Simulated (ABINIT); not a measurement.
# Excitons of LiF (Griceite) on ever denser meshes, part 3 of 3

Aim: follow the lowest exciton of LiF (Griceite) as the mesh is refined.

ABINIT 10.8.3; PBE and many-body steps on it, plane waves. Known limits of the many-body steps: not at the basis limit; bindings not settled in the k mesh.

So far. Step 9 (Dielectric constant by perturbation theory): The field response gives a mean ε∞ of 2.05, which the model screening below takes as its input. Step 11 (Empty states on the mesh, 10×10×10 mesh, 19 bands): On this mesh the gap is 9.138 eV.

## Step 13: Empty states on the mesh, 14×14×14 mesh, 19 bands

This step: DFT, PBE, plane waves, norm-conserving pseudopotentials.

Input file run.abi:

```
acell 3*1.0 Angstrom
rprim 
  0.000000000000 2.014000000000 2.014000000000
  2.014000000000 0.000000000000 2.014000000000
  2.014000000000 2.014000000000 -0.000000000000
ntypat 2
znucl 3 9
natom 2
typat 1 2
xred 
  0.000000000000 0.000000000000 0.000000000000
  0.500000000000 0.500000000000 0.500000000000
pp_dirpath "pseudos"
pseudos "Li.upf, F.upf"
ecut 36
ngkpt 14 14 14
nshiftk 1
shiftk 0.11 0.21 0.31
kptopt 3
chksymbreak 0
iscf -2
irdden 1
istwfk *1
nband 19
nbdbuf 4
tolwfr 1e-09
nstep 60
prtvol 0
indata_prefix "in"
outdata_prefix "out"
tmpdata_prefix "tmp"
```

Launch:

```bash
$ OMP_NUM_THREADS=1 mpirun -n 8 abinit run.abi > log
```

Numbers of over 12 decimals in the logs are rounded to 6 here.

The program printed:

```text
.Version 10.8.3 of ABINIT. v10.8.2 released Aug 2026.

 Symmetries : space group Fm -3 m (#225); Bravais cF (face-center cubic)
[... echo of the input left out ...]
== DATASET  1 ==================================================================
-   mpi_nproc: 8, omp_nthreads: 1 (-1 if OMP is not activated)

--- !DatasetInfo
iteration_state: {dtset: 1, }
dimensions: {natom: 2, nkpt: 2744, mband: 19, nsppol: 1, nspinor: 1, nspden: 1, mpw: 1158, }
cutoff_energies: {ecut:  36.0, pawecutdg:  -1.0, }
[...]
-1.53678   -0.76686   -0.03613   -0.03589   -0.03582    0.29958    0.83647    0.83707
   0.84438    0.85964    0.86875    0.87056    0.97516    1.12524    1.12648    1.61405
   1.61531    1.61581    1.75437
 prteigrs : prtvol=0 or 1, do not print more k-points.

== END DATASET(S) ==============================================================
================================================================================

 -outvars: echo values of variables after computation  --------
            nband          19
             nkpt        2744
          spgroup         225
 [... the other variables as echoed above ...]

 Calculation completed.
```

It took 93 s on 8 MPI ranks of Arm Neoverse V1, shared host; peak memory 1.4 GiB.

This step gave:

- gap: 9.126 eV
- k of the valence top: -0.0636, -0.0564, -0.1207
- k of the conduction bottom: 0.0079, 0.015, 0.0221
- least direct gap: 9.127 eV
- k points computed: 2744
- lowest point of the top converged band, above the valence top: 31.63 eV

On this mesh the gap is 9.126 eV.

## Step 14: Denser, shifted k mesh (14×14×14)

This step: Bethe-Salpeter equation on PBE with a scissors shift, plane waves, norm-conserving pseudopotentials.

Changes to run.abi since step 13:

```diff
@@ -20,10 +20,23 @@
 chksymbreak 0
-iscf -2
+istwfk *1
+occopt 1
+irdwfk 1
+optdriver 99
+bs_calctype 1
+mbpt_sciss 4.246 eV
+bs_loband 3
+nband 7
+bs_exchange_term 1
+bs_coulomb_term 21
+bs_coupling 0
+bs_algorithm 2
+bs_freq_mesh 0 19 0.1 eV
+zcut 0.15 eV
+ecuteps 3
+ecutwfn 18
+inclvkb 2
+mdf_epsinf 2.05
 irdden 1
-istwfk *1
-nband 19
-nbdbuf 4
-tolwfr 1e-09
-nstep 60
-prtvol 0
+bs_haydock_niter 300
+bs_haydock_tol -0.02 0
 indata_prefix "in"
```

The program printed:

```text
.Version 10.8.3 of ABINIT. v10.8.2 released Aug 2026.

 Symmetries : space group Fm -3 m (#225); Bravais cF (face-center cubic)
[... echo of the input left out ...]
== DATASET  1 ==================================================================
-   mpi_nproc: 8, omp_nthreads: 1 (-1 if OMP is not activated)

--- !DatasetInfo
iteration_state: {dtset: 1, }
dimensions: {natom: 2, nkpt: 2744, mband: 7, nsppol: 1, nspinor: 1, nspden: 1, mpw: 415, }
cutoff_energies: {ecut:  18.0, pawecutdg:  -1.0, }
electrons: {nelect:   1.00000000E+01, charge:   0.00000000E+00, occopt:   1.00000000E+00, tsmear:   1.00000000E-02, }

 Exciton: Calculation of dielectric properties by solving the Bethe-Salpeter equation
 in frequency domain and reciprocal space on a transitions basis set.
 Based on a program developed by L. Reining, V. Olevano, F. Sottile,
 S. Albrecht, and G. Onida. Incorporated in ABINIT by M. Giantomassi.

.Using double precision arithmetic ; gwpc =  8

[... cell and pseudopotentials left out ...]
--------------------------------------------------------------------------------

 ==== K-mesh for the wavefunctions ====
 Number of points in the irreducible wedge :  2744
[... list of points left out ...]
  2648)     7.92857143E-02 -4.85000000E-01 -4.92857143E-0
```

Wall time 14 min (8 MPI ranks); peak memory 8.3 GiB; 1.9 h of CPU time.

Numbers from this step:

| Item | Value |
| --- | --- |
| direct gap of the transition levels | 13.37 eV |
| transitions in the window | 16464 |
| Coulomb term of one mesh cell | 0.5613 eV |

## Step 15: Negative scissors

Changes to run.abi since step 14:

```diff
@@ -15,6 +15,6 @@
 ecut 36
-ngkpt 14 14 14
+ngkpt 8 8 8
 nshiftk 1
-shiftk 0.11 0.21 0.31
-kptopt 3
+shiftk 0 0 0
+kptopt 1
 chksymbreak 0
@@ -25,3 +25,3 @@
 bs_calctype 1
-mbpt_sciss 4.246 eV
+mbpt_sciss -3.0 eV
 bs_loband 3
@@ -29,14 +29,11 @@
 bs_exchange_term 1
-bs_coulomb_term 21
+bs_coulomb_term 11
 bs_coupling 0
-bs_algorithm 2
-bs_freq_mesh 0 19 0.1 eV
+bs_algorithm 1
+bs_freq_mesh 0 9 0.05 eV
 zcut 0.15 eV
-ecuteps 3
+ecuteps 4
 ecutwfn 18
 inclvkb 2
-mdf_epsinf 2.05
-irdden 1
-bs_haydock_niter 300
-bs_haydock_tol -0.02 0
+irdscr 1
 indata_prefix "in"
```

The program printed:

```text
.Version 10.8.3 of ABINIT. v10.8.2 released Aug 2026.

 Symmetries : space group Fm -3 m (#225); Bravais cF (face-center cubic)
[... echo of the input left out ...]
== DATASET  1 ==================================================================
-   mpi_nproc: 8, omp_nthreads: 1 (-1 if OMP is not activated)

--- !DatasetInfo
iteration_state: {dtset: 1, }
dimensions: {natom: 2, nkpt: 29, mband: 7, nsppol: 1, nspinor: 1, nspden: 1, mpw: 415, }
cutoff_energies: {ecut:  18.0, pawecutdg:  -1.0, }
electrons: {nelect:   1.00000000E+01, charge:   0.00000000E+00, occopt:   1.00000000E+00, tsmear:   1.00000000E-02, }

 Exciton: Calculation of dielectric properties by solving the Bethe-Salpeter equation
 in frequency domain and reciprocal space on a transitions basis set.
 Based on a program developed by L. Reining, V. Olevano, F. Sottile,
 S. Albrecht, and G. Onida. Incorporated in ABINIT by M. Giantomassi.

.Using double precision arithmetic ; gwpc =  8

[... cell and pseudopotentials left out ...]
--------------------------------------------------------------------------------

 ==== K-mesh for the wavefunctions ====
 Number of points in the irreducible wedge :    29
[... list of points left out ...]
 Together with 48 symmetry operations and time-reversal symmetry
 yields   512 points in the full Brillouin Zone.

 ==== Q-mesh for the screening function ====
 Number of points in the irreducible wedge :    29
[... list of points left out ...]
 Together with 48 symmetry operations and time-reversal symmetry
 yields   512 points in the full Brillouin Zone.

 vcoul_init : cutoff-mode = AUXILIARY_FUNCTION
 q-points for optical limit:   1
     1)      0.000010    0.000020    0.000030
 setmesh: FFT mesh size selected  =    15x   15x   15
[...]
average of density, n =  0.090506
 r_s =    1.3817
 omega_plasma =   29.0199 [eV]

. Writing resonant excitonic Hamiltonian on file out_BSR; file size=   0.07 [Gb].
 Direct diagonalization of the resonant excitonic Hamiltonian, Matrix size= 3072
. Using LAPACK sequential version.
 Excitonic eigenvalues in eV up to n=   32
   3.91329   3.95369   3.95692   5.17532   5.18319   5.18401   5.27564   5.28055
   5.28102   5.32699   5.32746   5.44191   5.44225   5.44720   5.60518   5.60523
   5.60531   5.60866   5.60872   5.68383   5.70230   5.70421   5.76717   5.78419
   5.78431   5.78686   5.84093   5.84331   5.84359   5.87898   5.88059   5.88062

 First excitonic eigenvalue=    3.91 [eV]
 Last  excitonic eigenvalue=   19.97 [eV]

 GW  direct gap       6.11  0.00 [eV]
 EXC direct gap       3.91  0.00 [eV]
 EXC binding energy   2.20  0.00 [eV]

 Excitonic eigenvalues up to the GW energy gap [eV]
  1 (  3.91  0.00)
  2 (  3.95  0.00)
  3 (  3.96  0.00)
[...]
49 (  6.10  0.00)
 50 (  6.10  0.00)

 Macroscopic dielectric function:
 omega [eV] <KS_RPA_nlf>  <GW_RPA_nlf>  <BSE>
   0.0000   1.6222   0.0000   1.8131   0.0000   2.3694   0.0000
   0.0500   1.6222   0.0001   1.8132   0.0001   2.3695   0.0009
   0.1000   1.6222   0.0001   1.8132   0.0003   2.3700   0.0018
[...]
0.4000   1.6228   0.0005   1.8146   0.0011   2.3788   0.0072
   0.4500   1.6229   0.0005   1.8150   0.0013   2.3813   0.0081

 Writing KS-RPA macroscopic dielectric function without local fields to file: out_RPA_NLF_MDF
 Writing GW-RPA macroscopic dielectric function without local fields to file: out_GW_NLF_MDF
 Writing EXC Macroscopic dielectric function to file: out_EXC_MDF

== END DATASET(S) ==============================================================
================================================================================

 -outvars: echo values of variables after computation  --------
           etotal      0.0000000000E+00
            nband           7
             nkpt          29
          spgroup         225
 [... the other variables as echoed above ...]

 Calculation completed.
```

It took 2.5 min on 8 MPI ranks; peak memory 0.72 GiB.

The run ended normally, though the input holds a fault or crude settings.

The fault put into this input: negative scissors.

## Step 16: The runs together

Times are wall times on 8 MPI ranks of Arm Neoverse V1, shared host, good to a factor of about two.

```csv
run,mesh,transitions,broadening (eV),direct gap (eV),lowest state (eV),binding (eV),mesh cell's term (eV),tallest peak (eV),height,time
excitons,8×8×8,3072,0.15,13.361,11.159,2.202,1.024,11.20,9.65,2.4 min
triplet (no exchange term),8×8×8,3072,0.15,13.361,10.988,2.373,1.024,-,-,2.4 min
beyond Tamm-Dancoff,8×8×8,3072,0.15,13.361,11.160,2.201,1.024,11.20,9.65,20 min
RPA with local fields (no direct term),8×8×8,3072,0.15,13.361,-,-,-,16.00,3.63,3.4 s
model screening,8×8×8,3072,0.15,13.361,-,-,0.982,11.30,9.43,28 s
"denser, shifted k mesh (10×10×10)",10×10×10,6000,0.15,13.384,-,-,0.786,11.10,11.0,2 min
"denser, shifted k mesh (14×14×14)",14×14×14,16464,0.15,13.373,-,-,0.561,11.10,10.9,14 min
```

## Step 17: Summary of results

- excitons: lowest state 11.159 eV
- triplet (no exchange term): lowest state 10.988 eV
- beyond Tamm-Dancoff: lowest state 11.160 eV
- RPA with local fields (no direct term): tallest peak 16.0 eV
- model screening: tallest peak 11.3 eV
- denser, shifted k mesh (10×10×10): tallest peak 11.1 eV
- denser, shifted k mesh (14×14×14): tallest peak 11.1 eV

**Reading.** On the 8×8×8 mesh the lowest exciton lies at 11.159 eV, 2.202 eV below the direct gap; one cell of the mesh carries a screened Coulomb term of 1.02 eV, so this binding is not shown settled. Triplet (no exchange term), against «excitons (8×8×8)»: the lowest state moves by −0.171 eV (keys changed: bs_exchange_term and bs_freq_mesh). Triplets are dark. Beyond Tamm-Dancoff, against «excitons (8×8×8)»: the lowest state stays within 0.01 eV (keys changed: bs_coupling and bs_freq_mesh). RPA with local fields (no direct term), against «excitons (8×8×8)»: the tallest peak goes from 11.20 eV to 16.00 eV (keys changed: bs_coulomb_term, bs_algorithm, bs_haydock_niter and bs_haydock_tol). Model screening, against «excitons (8×8×8)»: the tallest peak goes from 11.20 eV to 11.30 eV (keys changed: bs_coulomb_term, bs_algorithm, irdscr, mdf_epsinf, irdden, bs_haydock_niter and bs_haydock_tol). Denser, shifted k mesh (10×10×10), against «model screening (8×8×8)»: the tallest peak goes from 11.30 eV to 11.10 eV (keys changed: ngkpt, shiftk, kptopt and ecuteps). Denser, shifted k mesh (14×14×14), against «denser, shifted k mesh (10×10×10)»: the tallest peak stays (keys changed: ngkpt). For «beyond Tamm-Dancoff» the program prints the energy to 0.01 eV alone, so further digits and smaller shifts mean nothing. A rigid shift treats all transitions alike. In the G0W0 table the openings from the upper filled bands to the empty bands at the same k run from +4.25 to +5.15 eV (median +5.15), where the shift is +4.25 eV, so peaks stand off by such differences. Lines within a few meV of each other can be one level split by numerical noise, or distinct levels. Screening is static and electronic alone, and only transitions inside the band window count.

[Paths, hosts, dates, memory and timing lines, banners, echoed tables and standing remarks are left out of the program output.]

[Logs are printed without paths, hosts, clocks, repeated set-up lines and the standing remarks that a program may print on its own settings, such as how far it seeks lower states.]

[Runs of the session that timed out or met a known fault of the program may be left out.]

[Hosts, paths, dates, database ids (printed as entryN), source tags and the programs' standing remarks are cut or masked in the printed files.]

[G0W0 gaps are taken among the corrected bands and points alone; a level outside them can change the order at an edge.]

[Where the unnamed code stands beside ABINIT at settings called matched, ABINIT's density can come from a denser mesh and the files from another edition; pairs whose starting gaps differed by over 0.03 eV were left out, so agreement reads better than it is.]
